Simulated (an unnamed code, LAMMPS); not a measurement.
# Settings and their price: liquid mixture of tetramethylsilane and H2O at 300 K (130 atoms)

Density of this cell: 0.750 g/cm³. The cell holds 130 atoms: 20 C, 5 Si, 90 H and 15 O. Cell: a = 11.635 Å, b = 11.635 Å, c = 11.635 Å, α = 90.0°, β = 90.0°, γ = 90.0°. 5 tetramethylsilane, 15 H2O placed at random, at 0.75 g/cm³; overlaps pushed apart, then 10 ps at 450 K with MMFF94 bonds, angles, torsions, charges and radii (Halgren, J. Comput. Chem. 17, 490 (1996)) in harmonic and 12-6 forms; SPC/E water (Berendsen, Grigera and Straatsma, J. Phys. Chem. 91, 6269 (1987)). Snapshot after 20 ps at 300 K and fixed volume.

Geometry: as in the input.

Reference run: Kohn-Sham DFT, PBE+D4, PAW (set soft_2), plane waves (unnamed code), cutoff 420 eV, Γ point, fixed occupations.

- r.m.s. force component: 0.8454 eV/Å
- pressure: 1.091 GPa
- gap (highest filled to lowest empty level): 4.494 eV
- SCF cycles: 9
- time: 16 s on 4 threads of Arm Neoverse V2, shared host

Variants, in no order:
A. functional RPBE+D4
B. cutoff 250 eV
C. own harder PAW set (930 eV)
D. functional HSE06+D4
E. dispersion D3(BJ)+ATM

**Question.** Rank the variants by how far their forces lie from the reference's, least first.

E, C, A, B, D.

| variant | Δ force, r.m.s. (meV/Å) | share of r.m.s. force (%) |
| --- | --- | --- |
| E. dispersion D3(BJ)+ATM | 2.88 | 0.340 |
| C. own harder PAW set (930 eV) | 8.42 | 0.996 |
| A. functional RPBE+D4 | 37.6 | 4.45 |
| B. cutoff 250 eV | 119 | 14.1 |
| D. functional HSE06+D4 | 230 | 27.2 |

[Hosts, paths, dates, database ids (printed as entryN), source tags and the programs' standing remarks are cut or masked in the printed files.]

[The MMFF94 radii named for the starting cell were scaled by 0.96; in molecules described by MMFF94, hydrogen bound to N, O or S took a small fixed 12-6 site in their place.]
